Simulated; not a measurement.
# Ga_Si in Si3N4 (P6_3/m), charge +1, part 2 of 2

Wanted: the geometry of Ga_Si at charge +1 in Si3N4 (P6_3/m), and the states that it brings. We take a cell of 126 host atoms with 1 Si taken out and 1 Ga put in.

Plane-wave PAW DFT, PBEsol; relaxation and single points of a defect supercell at fixed charge in a uniform background.

So far: The starting structure; Relaxation, PBEsol.

## (3) Single point on the relaxed structure

Level of this step: plane-wave PAW DFT, PBEsol; single point of a charged defect supercell on the structure relaxed with PBEsol; PAW set soft_1.

The relaxed structure is kept and the sampling changed to a 2×2×2 shifted mesh. This run also reports how far each state near the gap is spread, and the spin density at the nuclei.

The sampling is now a 2×2×2 shifted mesh.

The input, qp1_M2.point/input.yaml:

```yaml
crystal:
  checkpoint: "../qp1_M2.relax.run"
  host: checkpoint
total_charge: 1
basis:
  ecutwfc: 420
  xc_grid: 2
hamiltonian:
  xc: pbesol
  pseudopotentials: { kind: paw, paw: { folder: soft_1 }, xc_functional: pbe }
kpoints:
  mp_grid: { grid: [2, 2, 2], shift: [0.5, 0.5, 0.5] }
magnetization:
  spin_polarized: true
  initial_magnetization: 2
  spin_locking: { lock_magnetization: hard }
scf:
  occupations: { method: fermi_dirac, width: 0.01 }
  max_iter: 100
output:
  forces: true
  eigenvalues: true
  charged_corrections:
    epsilon: [4.29, 4.29, 4.37]
    static_epsilon: [8.29, 8.29, 8.25]
    defect_position: [0.352834, 0.473222, 0.583333]
  eigenstates: { localisation: true }
  populations: true
  efg: {}
checkpoint:
  read: "../qp1_M2.relax.run"
  write: "../qp1_M2.point.run"
  compress: false
  write_wavefunctions: false
  write_every: 100000
```

Started as:

```sh
$ dft run input.yaml --threads 4 --pin off --max-ram 15073MiB --backend cpu --events-out ev --progress --plain --runs-dir out
```

Numbers of over 12 decimals in the logs are rounded to 6 here.

The program printed:

```text
[...]
crystal.checkpoint: the structure is that of <dir>, a `relax` run, at its step 6: its result, under pbesol at a charge of 1 e; 126 atoms read, 0 with a starting moment; crystal.structure_sha256 for this input is
[...]
Crystal: 126 atoms, lattice volume = 1318.628 Å³
Basis set: ecut = 420 eV, 25805 PW (Γ), exchange–correlation on 180×180×120 points (8 copies of the dense FFT grid, shifted against one another)
Bands: 419, of which v1, the nominal top of the filled ones, is band 292 counted from 1 (291 counted from 0)
Symmetry: 1 space group operations
[...]
k-points: 4 of 8 (time reversal used)
[...]
Stability of the state it starts from, as read at its close in the collinear treatment: not read negative (Ritz values of 1 − χ₀K, real part plus size of imaginary part, from 1.1 to 1.3, by its mixing steps under no symmetry); [...]
Starting moments: Σ|m| = 2 μB on 126 of 126 sites; this step starts from the density that it was given
[...]
iter 1 solved again at ethr=1.15e-5 eV; its pass at ethr=3.10e-3 eV (dr2=6.70e-2 eV) is discarded
[...]
SCF iter  10: F=-64090.456803 eV  HF=-64090.456803 eV  |F-HF|=2.47e-9  |Δ(HF+E_count)|=   7.73e-9  Δρ=2.80e-7 (↑2.67e-7 ↓2.80e-7)  dr2=4.78e-9  dr2_m=1.19e-10  M=2.000 μB ∫|m|=2.166 μB  ethr=7.09e-12  ⟨swp⟩=3.0  Hψ=7464  notcnv=0
SCF 1 converged in 10 iterations: F = -64090.456803 eV  dr2 = 4.78e-9
[...]
SCF converged after 10 iterations
[...]
Magnetization: 2.0000 μB (293.0000 up, 291.0000 down)
Absolute magnetization: 2.1678 μB (∫|ρ↑−ρ↓|, with the PAW one-centre terms)
[...]
Per-site moments (μB) at R_I (Å): [(-0.000204784, 0.714331), (-0.000333757, 0.696150), (-0.000182952, 0.712582), [... 123 left out ...]
Free energy (F): -64090.456803 eV
[...]
Internal energy: -64090.455513 eV  (E = F + TS)
E sigma→0 (E₀):  -64090.456158 eV
Entropy (-TS):   -0.001291 eV (-0.010 meV/atom)
Fermi energy:    7.948290 (↑ 10.331016, ↓ 7.889289) eV
[...]
--- Forces (eV/Å), atoms counted from 1 ---
  atom   1  Si     0.03764951    -0.04927461    -0.00230459
  atom   2  Si     0.01948557    -0.04722717    -0.00549601
  [... 41 atoms left out ...]
  atom  44  Ga     0.00373241    -0.05842646     0.00478656
  [... 7 atoms left out ...]
  atom  52  Si    -0.01454482     0.09461256    -0.00678799
  [... 3 atoms left out ...]
  atom  56  Si    -0.07765280    -0.05330642     0.00373621
  [... 5 atoms left out ...]
  atom  62  N      0.01266487    -0.01069383     0.00074333
  [... 4 atoms left out ...]
  atom  67  N     -0.00541543    -0.00117429    -0.00016878
  [... 3 atoms left out ...]
  atom  71  N      0.00091992     0.02976838     0.00085430
  [... 11 atoms left out ...]
  atom  83  N     -0.00066532     0.01666851    -0.00856309
  [... 2 atoms left out ...]
  atom  86  Si     0.01925771    -0.04619685    -0.00109866
  [... 26 atoms left out ...]
  atom 113  N     -0.00986604     0.02962598     0.00289580
  [... 13 atoms left out ...]
  max |Σ_I F_I| component: 1.03e-5 eV/Å
--- PAW observables at the nuclei: V_zz in 10²¹ V/m², potentials from the cell's mean, atoms counted from 1 ---
  [... 2 lines on atoms farther from the defect left out ...]
  atom   2  Si V_zz =    -1.557275   η = 0.5731   by run symmetry: allowed
            electrostatic potential = -1360.056794 V   contact ρ = 12820.569413 e/Å³   contact ρ_s (e/Å³): all electrons -0.058732, valence -0.058249
  [... 82 lines on atoms farther from the defect left out ...]
  atom  44  Ga V_zz =    -1.880308   η = 0.6838   by run symmetry: allowed
[...]
atom  52  Si V_zz =    -1.001475   η = 0.6710   by run symmetry: allowed
[...]
atom  56  Si V_zz =    +1.305597   η = 0.7019   by run symmetry: allowed
[...]
atom  62  N  V_zz =    +0.739597   η = 0.3572   by run symmetry: allowed
[...]
atom  67  N  V_zz =    -3.127829   η = 0.2314   by run symmetry: allowed
[...]
atom  71  N  V_zz =    -3.462517   η = 0.0243   by run symmetry: allowed
[...]
atom  83  N  V_zz =    -4.527810   η = 0.0667   by run symmetry: allowed
[...]
atom  86  Si V_zz =    -1.558657   η = 0.5712   by run symmetry: allowed
[...]
atom 113  N  V_zz =    -3.461813   η = 0.0259   by run symmetry: allowed
[...]
F Makov-Payne    = n/a  (the rows are of the electrons' constant alone; dft place-levels tells what screens the charge)
[...]
--- Band table (eV; the first three rows and the last of 8) ---
[...]
[... further k-points left out ...]
--- Löwdin populations: 126 sites ---
  site symbol       q [e]    m [muB]
     0     Si      2.6370    -0.0018
     1     Si      2.6375    -0.0048
  [... 41 atoms left out ...]
    43     Ga     12.1772    -0.0106
  [... 7 atoms left out ...]
    51     Si      2.6342    -0.0058
  [... 3 atoms left out ...]
    55     Si      2.6345    -0.0065
  [... 5 atoms left out ...]
    61      N      5.8058     0.2666
  [... 4 atoms left out ...]
    66      N      5.8617     0.0944
  [... 3 atoms left out ...]
    70      N      5.8767     0.0610
  [... 11 atoms left out ...]
    82      N      5.8826     0.0226
  [... 2 atoms left out ...]
    85     Si      2.6374    -0.0048
  [... 26 atoms left out ...]
   112      N      5.8767     0.0611
  [... 13 atoms left out ...]
  spilling = 0.013659 (of n_electrons = 584.000000)
```

The job ended after 5.3 min (4 threads of Intel Xeon Platinum 8259CL at 2.50GHz (Skylake/Cascade Lake), shared host; peak memory 10 GiB; 21 min of CPU time).

Reading the cycles: dr2 is the Hartree energy of the density residual (eV), the measure of convergence; HF is the Harris–Foulkes estimate of the energy, which meets the free energy F at convergence.

Under PBEsol at a 2×2×2 shifted mesh the largest force component on this structure is 0.09 eV/Å.

States next to the filling edge at the first k-point, on the run's own zero (eigenstates.tsv). The participation number counts the atoms that a state is spread over, of 126; bands count from 0.

```
spin  band  energy (eV)  occupation  participation  largest share on  share
down   285        7.571        1.00           22.0               N61   0.08
down   286        7.628        1.00           32.5               N66   0.09
down   287        7.654        1.00           55.4              N106   0.06
down   288        7.718        1.00           50.8               N71   0.06
down   289        7.787        1.00           38.9               N64   0.07
down   290        7.851        0.98           41.5               N66   0.07
down   291        7.926        0.03           43.4               N62   0.08
down   292        7.988        0.00           15.1               N62   0.20
down   293       12.704        0.00           93.5               Si4   0.02
down   294       12.761        0.00          113.2              Si53   0.02
down   295       12.789        0.00           97.8             Si100   0.03
  up   287        7.590        1.00           60.2               N76   0.03
  up   288        7.624        1.00           52.0               N71   0.04
  up   289        7.710        1.00           29.1               N23   0.08
  up   290        7.736        1.00           33.4               N64   0.07
  up   291        7.821        1.00           64.3               N63   0.03
  up   292        7.861        1.00           53.0               N67   0.05
  up   293       12.697        0.00           93.3               Si3   0.02
  up   294       12.753        0.00          113.3              Si53   0.02
  up   295       12.783        0.00           98.1             Si100   0.03
  up   296       12.981        0.00           91.3             Si102   0.02
  up   297       13.011        0.00           90.2              Si56   0.03
```

Under PBEsol at the first k-point of a 2×2×2 shifted mesh, the highest filled state is spin up, spread over 53 of 126 atoms, and the lowest empty one, 0.06 eV above it, is spin down, spread over 43 of 126 atoms.

Löwdin populations of the atoms near the centre, and their excess over far atoms of the same element, which can also hold differences between inequivalent host sites (the log counts sites from 0):

```csv
atom,distance from the centre (Å),electrons,excess
Ga44,0.03,12.177,-
N67,1.86,5.862,-0.033
N113,1.87,5.877,-0.018
N62,1.87,5.806,-0.089
N71,1.88,5.877,-0.018
Si86,2.91,2.637,0.000
Si2,2.92,2.638,0.000
Si56,3.05,2.635,-0.003
```

The largest moments in the atoms' spheres: N62 0.17, N104 0.07, N20 0.07, N67 0.06, N22 0.04, N113 0.04 μB.

Contact couplings A = (2/3) μ0 ge μB gN μN ρs / (2S h), for each element's most abundant magnetic isotope:

```
atom  isotope  distance from the centre (Å)  contact spin density (e/Å³)  A (MHz)
Ga44     69Ga                          0.03                       -0.304    -24.2
Si56     29Si                          3.05                      -0.0934      6.2
Si52     29Si                          3.06                      -0.0931      6.1
Si86     29Si                          2.91                      -0.0590      3.9
 Si2     29Si                          2.92                      -0.0587      3.9
Si49     29Si                          3.10                      -0.0470      3.1
Si91     29Si                          3.09                      -0.0467      3.1
Si94     29Si                          4.18                      -0.0432      2.8
Si98     29Si                          4.18                      -0.0430      2.8
Si10     29Si                          4.18                      -0.0429      2.8
```

From the caveats of place-levels on the PBEsol run of this state at a 2×2×2 shifted mesh, each cut to its opening words:

- charge +1 (2 μB): it parts from the run at its places by a charge that spreads by about 3.1 Å along one vector (1.5 Å or more is wide), by its potential at epsilon [4.29, 4.29, [...]
- charge +1 (2 μB): its alignment with the host at atomic sites is doubtful: the mean over the far sites moves by +0.0606 eV from their farther parts to their nearer, more than [...]
- charge +1 (2 μB): its displacements don't fall off away from the defect: farther atoms stand 0.013 Å off the host's places
- charge +1 (2 μB): its moments are held at its close (magnetization.spin_locking), by a field of 0.041 eV a Bohr magneton, and its energy and levels are of the state that this [...]

## (4) What came out

```yaml
charge: +1
total_moment: 2.00 μB, locked in the input
energy_over_the_lowest_state_of_this_charge_uncorrected: 0.03 eV
energy_gained_in_the_first_finished_relaxation_of_this_state_as_set_up: 5.87 eV, from the randomly displaced start
largest_displacement_from_the_ideal_sites: 0.14 Å
neighbours_of_ga44: N 1.86, N 1.86, N 1.88, N 1.89, Si 2.92, Si 2.92 Å
move_of_ga44_off_its_site: 0.03 Å
highest_filled_state_at_the_first_k_point: spin up, spread over 53 of 126 atoms
lowest_empty_state_at_the_first_k_point: 0.06 eV above it, spin down, spread over 43 of 126 atoms
largest_moment_in_an_atom_s_sphere: 0.17 μB on N62
```

**Reading.** At charge +1 the cell relaxes by 5.87 eV from its start (a figure that depends in part on that start) in its first finished relaxation; after the last one (PBEsol) atoms stand up to 0.14 Å from the ideal sites; at the first k-point the highest filled state is spread over 53 of 126 atoms and the lowest empty one lies 0.06 eV above it. place-levels (PBEsol) holds charge +1 at 0 μB (lowest) and 2 μB (0.04 eV over the lowest), and puts (+1/0) at 0.00 eV (with band filling) above the valence top, with a gap of 4.19 eV. Another run of this charge, with another spin or start, lies 0.03 eV lower under PBEsol at a 2×2×2 shifted mesh, a margin that sampling or further relaxation can turn. The energy fell by 5.875 eV from the randomly displaced start; against the sites as typed, N71 ends farthest off, by 0.14 Å, once the mean shift is taken out. Under PBEsol the spin or a carrier reads as spread out; as far as it is, those hyperfine couplings shrink as the cell grows and aren't those of a centre alone. What this leaves open: the images are only 8.7 Å apart; PBEsol makes the gap too small and tends to spread out bound carriers.

[Logs are printed without paths, hosts, clocks, repeated set-up lines and the standing remarks that a program may print on its own settings, such as how far it seeks lower states.]

[Hosts, paths, dates, database ids (printed as entryN), source tags and the programs' standing remarks are cut or masked in the printed files.]

[A defect's name tells the site on which it was built; relaxed atoms can leave that site.]

[For some hosts the program warned that the k-mesh of the response run may be too coarse for force constants and the static dielectric constant; such warnings are not shown here.]
